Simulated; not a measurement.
# The hydrogen interstitial H_i (4-fold void) in MgS (F-43m) at charge +1, part 2 of 2

How does the lattice of MgS (F-43m) respond to H_i (4-fold void) at charge +1, and which states lie at the filling edge? The model is a cell of 54 host atoms with 1 H put in.

Plane-wave PAW DFT, PBEsol; relaxation and single points of a defect supercell at fixed charge in a uniform background.

So far. Step 2 (Relaxation, PBEsol): Among the atoms that came to bonding distance: S24–H55 1.37 Å (from 2.83).

## (3) Single point

Level of this step: plane-wave PAW DFT, PBEsol; single point of a charged defect supercell on the structure relaxed with PBEsol.

Defect states can disperse in a cell of this size, so the energy is taken again at a 2×2×2 shifted mesh, on the relaxed structure. This run also reports how far each state near the gap is spread.

The sampling is now a 2×2×2 shifted mesh.

Input file qp1.point/input.yaml:

```yaml
crystal:
  checkpoint: "../qp1.relax_smeared.run"
  host: checkpoint
total_charge: 1
basis:
  ecutwfc: 420
  xc_grid: 2
hamiltonian:
  xc: pbesol
kpoints:
  mp_grid: { grid: [2, 2, 2], shift: [0.5, 0.5, 0.5] }
scf:
  occupations: { method: fermi_dirac, width: 0.01 }
  max_iter: 80
output:
  forces: true
  eigenvalues: true
  charged_corrections:
    epsilon: 4.14
    static_epsilon: 6.69
    defect_position: [0.25, 0.25, 0.916667]
  eigenstates: { localisation: true }
  populations: true
  band_densities: [{ bands: [v1, v1] }, { bands: [c1, c1] }]
  write_density: true
  write_potential: true
  volumetric_format: npy
checkpoint:
  read: "../qp1.relax_smeared.run"
  write: "../qp1.point.run"
  compress: false
  write_wavefunctions: false
  write_every: 100000
```

The run is started by

```
$ dft run input.yaml --threads 4 --pin off --max-ram 7536MiB --backend cpu --events-out ev --progress --plain --runs-dir out
```

Numbers of over 12 decimals in the logs are rounded to 6 here.

The log of the run:

```text
[...]
crystal.checkpoint: the structure is that of <dir>, a `relax` run, at its step 19: its result, under pbesol at a charge of 1 e; 55 atoms read, 0 with a starting moment; crystal.structure_sha256 for this input is
[...]
Crystal: 55 atoms, lattice volume = 1218.435 Å³
Basis set: ecut = 420 eV, 23589 PW (Γ), exchange–correlation on 162×162×162 points (8 copies of the dense FFT grid, shifted against one another)
Bands: 271, of which v1, the nominal top of the filled ones, is band 216 counted from 1 (215 counted from 0)
Symmetry: 1 space group operations
[...]
k-points: 4 of 8 (time reversal used)
[...]
iter 1 solved again at ethr=2.22e-5 eV; its pass at ethr=3.10e-3 eV (dr2=9.60e-2 eV) is discarded
[...]
SCF iter   7: F=-75613.051326 eV  HF=-75613.051326 eV  |F-HF|=1.27e-9  |Δ(HF+E_count)|=   6.31e-8  Δρ=6.91e-7  dr2=5.32e-9  ethr=2.31e-11  ⟨swp⟩=16.8  Hψ=8213  notcnv=0
SCF 1 converged in 7 iterations: F = -75613.051326 eV  dr2 = 5.32e-9
[...]
SCF converged after 7 iterations
Free energy (F): -75613.051326 eV
[...]
Internal energy: -75613.051326 eV  (E = F + TS)
E sigma→0 (E₀):  -75613.051326 eV
Fermi energy:    4.903031 eV
[...]
--- Forces (eV/Å), atoms counted from 1 ---
  atom   1  Mg    -0.00030187     0.00027232     0.00529712
  atom   2  S      0.00785345    -0.03142036    -0.00756023
  [... 4 atoms left out ...]
  atom   7  Mg    -0.00555409     0.00012621    -0.00000838
  atom   8  S      0.00495151     0.00081178     0.00105394
  [... 3 atoms left out ...]
  atom  12  S      0.00785376    -0.00782327    -0.03144493
  [... 6 atoms left out ...]
  atom  19  Mg    -0.01652156    -0.00398116     0.01593782
  atom  20  S      0.01440054    -0.00288320     0.00310750
  [... 3 atoms left out ...]
  atom  24  S     -0.16183501     0.16167420     0.16130767
  atom  25  Mg    -0.00776418    -0.00202544    -0.00215096
  [... 3 atoms left out ...]
  atom  29  Mg    -0.01644528     0.01632104    -0.00331144
  [... 25 atoms left out ...]
  atom  55  H      0.08194915    -0.08214674    -0.08255795
  max |Σ_I F_I| component: 6.09e-6 eV/Å
--- Charged-cell corrections in eV (Makov–Payne, q = +1.000 e, ε = 4.140 of the electrons, 6.690 with the ions) ---
[...]
E_corr1          = +0.470284  (monopole, q²α_M/2εL)
  F Makov-Payne    = n/a  (the rows are of the electrons' constant alone; dft place-levels tells what screens the charge)
[...]
--- Band table (eV) ---
[...]
[... further k-points left out ...]
--- Löwdin populations: 55 sites ---
  site symbol       q [e]
     0     Mg      8.5898
     1      S      7.2705
  [... 4 atoms left out ...]
     6     Mg      8.5899
     7      S      7.2740
  [... 3 atoms left out ...]
    11      S      7.2704
  [... 6 atoms left out ...]
    18     Mg      8.5867
    19      S      7.2725
  [... 3 atoms left out ...]
    23      S      6.7725
    24     Mg      8.5884
  [... 3 atoms left out ...]
    28     Mg      8.5866
  [... 25 atoms left out ...]
    54      H      0.8588
  spilling = 0.007782 (of n_electrons = 432.000000)
--- Band densities, each state counted as filled ---
  window                                       electrons  max residual (eV)  cut levels
  bands: [v1, v1]                               2.000000             2.0e-9           0
  bands: [c1, c1]                               2.000000             2.9e-4           0
```

Elapsed: 36 s, on 4 threads of Intel Xeon 6975P-C (Granite Rapids), shared host; peak memory 5.5 GiB.

The column dr2 measures how far the density is from self-consistency, as an energy; F and HF (Harris–Foulkes) agree once it is small.

Under PBEsol at a 2×2×2 shifted mesh the largest force component on this structure is 0.16 eV/Å, so it isn't at rest in these settings.

States next to the filling edge at the first k-point, on the run's own zero (eigenstates.tsv). The participation number counts the atoms that a state is spread over, of 55; bands count from 0.

| spin | band | energy (eV) | occupation | participation | largest share on | share |
| --- | --- | --- | --- | --- | --- | --- |
| both | 210 | 2.893 | 2.00 | 25.9 | S34 | 0.09 |
| both | 211 | 2.899 | 2.00 | 28.9 | S46 | 0.05 |
| both | 212 | 2.960 | 2.00 | 32.8 | S38 | 0.05 |
| both | 213 | 2.964 | 2.00 | 32.2 | S8 | 0.05 |
| both | 214 | 3.118 | 2.00 | 28.5 | S8 | 0.06 |
| both | 215 | 3.120 | 2.00 | 27.6 | S26 | 0.06 |
| both | 216 | 6.680 | 0.00 | 25.3 | Mg41 | 0.12 |
| both | 217 | 7.023 | 0.00 | 16.3 | Mg41 | 0.15 |
| both | 218 | 7.395 | 0.00 | 44.3 | Mg41 | 0.07 |
| both | 219 | 7.449 | 0.00 | 49.6 | Mg19 | 0.03 |
| both | 220 | 7.479 | 0.00 | 51.2 | Mg33 | 0.03 |

Under PBEsol at the first k-point of a 2×2×2 shifted mesh, the highest filled state is spread over 28 of 55 atoms, and the lowest empty one, 3.56 eV above it, is spread over 25 of 55 atoms.

Valence electrons by atom (Löwdin), nearest atoms first, with the excess over far atoms of the same element, which can also hold differences between inequivalent host sites (the log counts sites from 0):

| atom | distance from the centre (Å) | electrons | excess |
| --- | --- | --- | --- |
| H55 | 2.27 | 0.859 | - |
| Mg7 | 2.46 | 8.590 | 0.000 |
| Mg25 | 2.50 | 8.588 | -0.001 |
| Mg19 | 2.51 | 8.587 | -0.003 |
| Mg29 | 2.52 | 8.587 | -0.003 |
| S24 | 2.60 | 6.773 | -0.500 |
| S2 | 2.81 | 7.271 | -0.002 |
| S12 | 2.81 | 7.270 | -0.002 |

Smooth density of the highest filled band in the bc plane at fractional x = 0.250, through the centre, with atoms of H within 0.45 Å of it.

Ten even steps from '0' (0.00 × 1e-3 Å⁻³) to '9' (3.35 × 1e-3 Å⁻³), each cell a mean:
```
1111000000124532000000135421000000
0000000000000110000000001110000000
0000000000000000000000000000000000
0000000000000011110000000011100000
0000110000000001110000000011110000
1000000000010000010000110000110001
2110000000122100000001333100000001
2211000000122210000001244310000001
0111000000001110000000012210000000
0000000000000000000000000000000000
0000000000000000000000000111100000
0001110000000001110000000133210000
0000111000110001110000000124421000
2100011001343100010000110012221001
4310000001488520000001332100010012
4431000001379841000000244200000002
1221000000024431000000012100000000
0000000000000000000000000000000000
0000000000000011100000000000000000
0000110000000023321000000011100000
0000111000000012332000100011110000
1000011001232001221002331000110001
2100000001478410000002686300000001
2210000000379841000001599620000001
```
Columns run along b (12.0 Å), rows up along c (12.0 Å). Atoms in or near the plane, at fractional coordinates: H at (0.14, 0.81).

Smooth density of the lowest empty band in the bc plane at fractional x = 0.250, through the centre, with atoms of H within 0.45 Å of it.

Values in Å⁻³, 13 rows by 16 columns, each cell a mean:
```
0.00 0.00 0.00 0.00 0.00 0.00 0.00 0.00 0.00 0.00 0.00 0.00 0.00 0.00 0.00 0.00
0.00 0.02 0.02 0.00 0.00 0.00 0.00 0.00 0.00 0.00 0.00 0.00 0.00 0.00 0.00 0.00
0.00 0.03 0.11 0.02 0.00 0.00 0.00 0.00 0.00 0.00 0.00 0.00 0.00 0.00 0.00 0.00
0.00 0.00 0.01 0.01 0.00 0.00 0.00 0.00 0.00 0.00 0.00 0.00 0.00 0.00 0.00 0.00
0.00 0.00 0.00 0.00 0.00 0.00 0.00 0.00 0.00 0.00 0.00 0.00 0.00 0.00 0.00 0.00
0.00 0.00 0.00 0.00 0.00 0.00 0.00 0.00 0.00 0.00 0.00 0.00 0.00 0.00 0.00 0.00
0.00 0.00 0.00 0.00 0.00 0.00 0.00 0.00 0.00 0.00 0.00 0.00 0.00 0.00 0.00 0.00
0.00 0.00 0.00 0.00 0.00 0.00 0.00 0.00 0.00 0.00 0.00 0.00 0.00 0.00 0.00 0.00
0.00 0.00 0.00 0.00 0.00 0.00 0.00 0.00 0.00 0.00 0.00 0.00 0.00 0.00 0.00 0.00
0.00 0.00 0.00 0.00 0.00 0.00 0.00 0.00 0.00 0.00 0.00 0.00 0.00 0.00 0.00 0.00
0.00 0.00 0.00 0.00 0.00 0.00 0.00 0.00 0.00 0.00 0.00 0.00 0.00 0.00 0.00 0.00
0.00 0.00 0.00 0.00 0.00 0.00 0.00 0.00 0.00 0.00 0.00 0.00 0.00 0.00 0.00 0.00
0.00 0.00 0.00 0.00 0.00 0.00 0.00 0.00 0.00 0.00 0.00 0.00 0.00 0.00 0.00 0.00
```
Columns run along b (12.0 Å), rows up along c (12.0 Å). Atoms in or near the plane, at fractional coordinates: H at (0.14, 0.81).

Valence density in the bc plane at fractional x = 0.250, through the centre, with atoms of H within 0.45 Å of it. It is the smooth field of the valence electrons, not physical close to the nuclei.

Ten steps, logarithmic in the rise over the least value, from '0' (0.0 e/Å³) to '9' (1.2 e/Å³), each cell a mean:
```
3444321001234543210012344443210012
2344321000123333210000123332210001
2355543100012233221000112332210001
2457875321111233322111112233221111
3357998543322233333222222333332223
4445787644444333333334444333333344
6544445444456543322234565433222345
6654332223456654321223466543212235
4554321001234554321012344443210123
2333321000123333321000123333210001
1233321100012233321000112333211001
1223332211112233322111122333322111
3233333222332233333223332333333223
4433333333444333333334444333333334
6653322233456543222234565433222345
5654321122456653211123466543211234
4444321001234543210012344443210112
2333321000123333210000123332210001
1233321100012233221000112333211001
2223332211112233322111112233322111
3333333322332233333223332333333333
5433333333444333333334444333333345
6654322233456543222234565432222345
5654321122456653211123566543211234
```
Columns run along b (12.0 Å), rows up along c (12.0 Å). Atoms in or near the plane, at fractional coordinates: H at (0.14, 0.81).

From the caveats of place-levels on the PBEsol run of this state at a 2×2×2 shifted mesh, each cut to its opening words:

- charge +1: it parts from the run at its places by a charge that spreads by about 3.4 Å along one vector (1.7 Å or more is wide), by its potential at epsilon 4.14, taken [...]
- charge +1: the far atoms show a dipole or second moment of the defect's charge, for which the correction takes or leaves out 0.189 eV: further moments aren't read, and [...]
- charge +1: its displacements don't fall off away from the defect: farther atoms stand 0.021 Å off the host's places

## (4) Results

| Item | Value |
| --- | --- |
| charge | +1 |
| total moment | none, the run has no spin polarisation |
| energy gained in the first finished relaxation of this state as set up | 2.98 eV, from the start as set up |
| largest displacement from the places given at the start | 2.27 Å |
| neighbours of H55 | S 1.37, Mg 2.64, Mg 2.64, Mg 2.65, S 2.77, S 2.77, S 2.77 Å |
| highest filled state at the first k-point | spread over 28 of 55 atoms |
| lowest empty state at the first k-point | 3.56 eV above it, spread over 25 of 55 atoms |

What this shows: At charge +1 the cell relaxes by 2.98 eV from its start (a figure that depends in part on that start) in its first finished relaxation; after the last one (PBEsol) atoms stand up to 2.27 Å from the places given at the start; at the first k-point the highest filled state is spread over 28 of 55 atoms and the lowest empty one lies 3.56 eV above it. place-levels (PBEsol) holds charge +1 at 0 μB. The energy fell by 2.982 eV from the randomly displaced start; against the sites as typed, H55 ends farthest off, by 2.27 Å, once the mean shift is taken out. H55 ends 2.27 Å from where it was put, so the defect's name tells the start alone. Against a neutral run at the same places, place-levels reads the difference in charge as wide (3.38 Å where it is widest against the cell, wide from 1.70 Å); the carrier so read can be that of either run. Keep in mind: PBEsol makes the gap too small and tends to spread out bound carriers; force components of up to 0.16 eV/Å remain in a run at the final settings.

[Logs are printed without paths, hosts, clocks, repeated set-up lines and the standing remarks that a program may print on its own settings, such as how far it seeks lower states.]

[Hosts, paths, dates, database ids (printed as entryN), source tags and the programs' standing remarks are cut or masked in the printed files.]

[A defect's name tells the site on which it was built; relaxed atoms can leave that site.]

[For some hosts the program warned that the k-mesh of the response run may be too coarse for force constants and the static dielectric constant; such warnings are not shown here.]
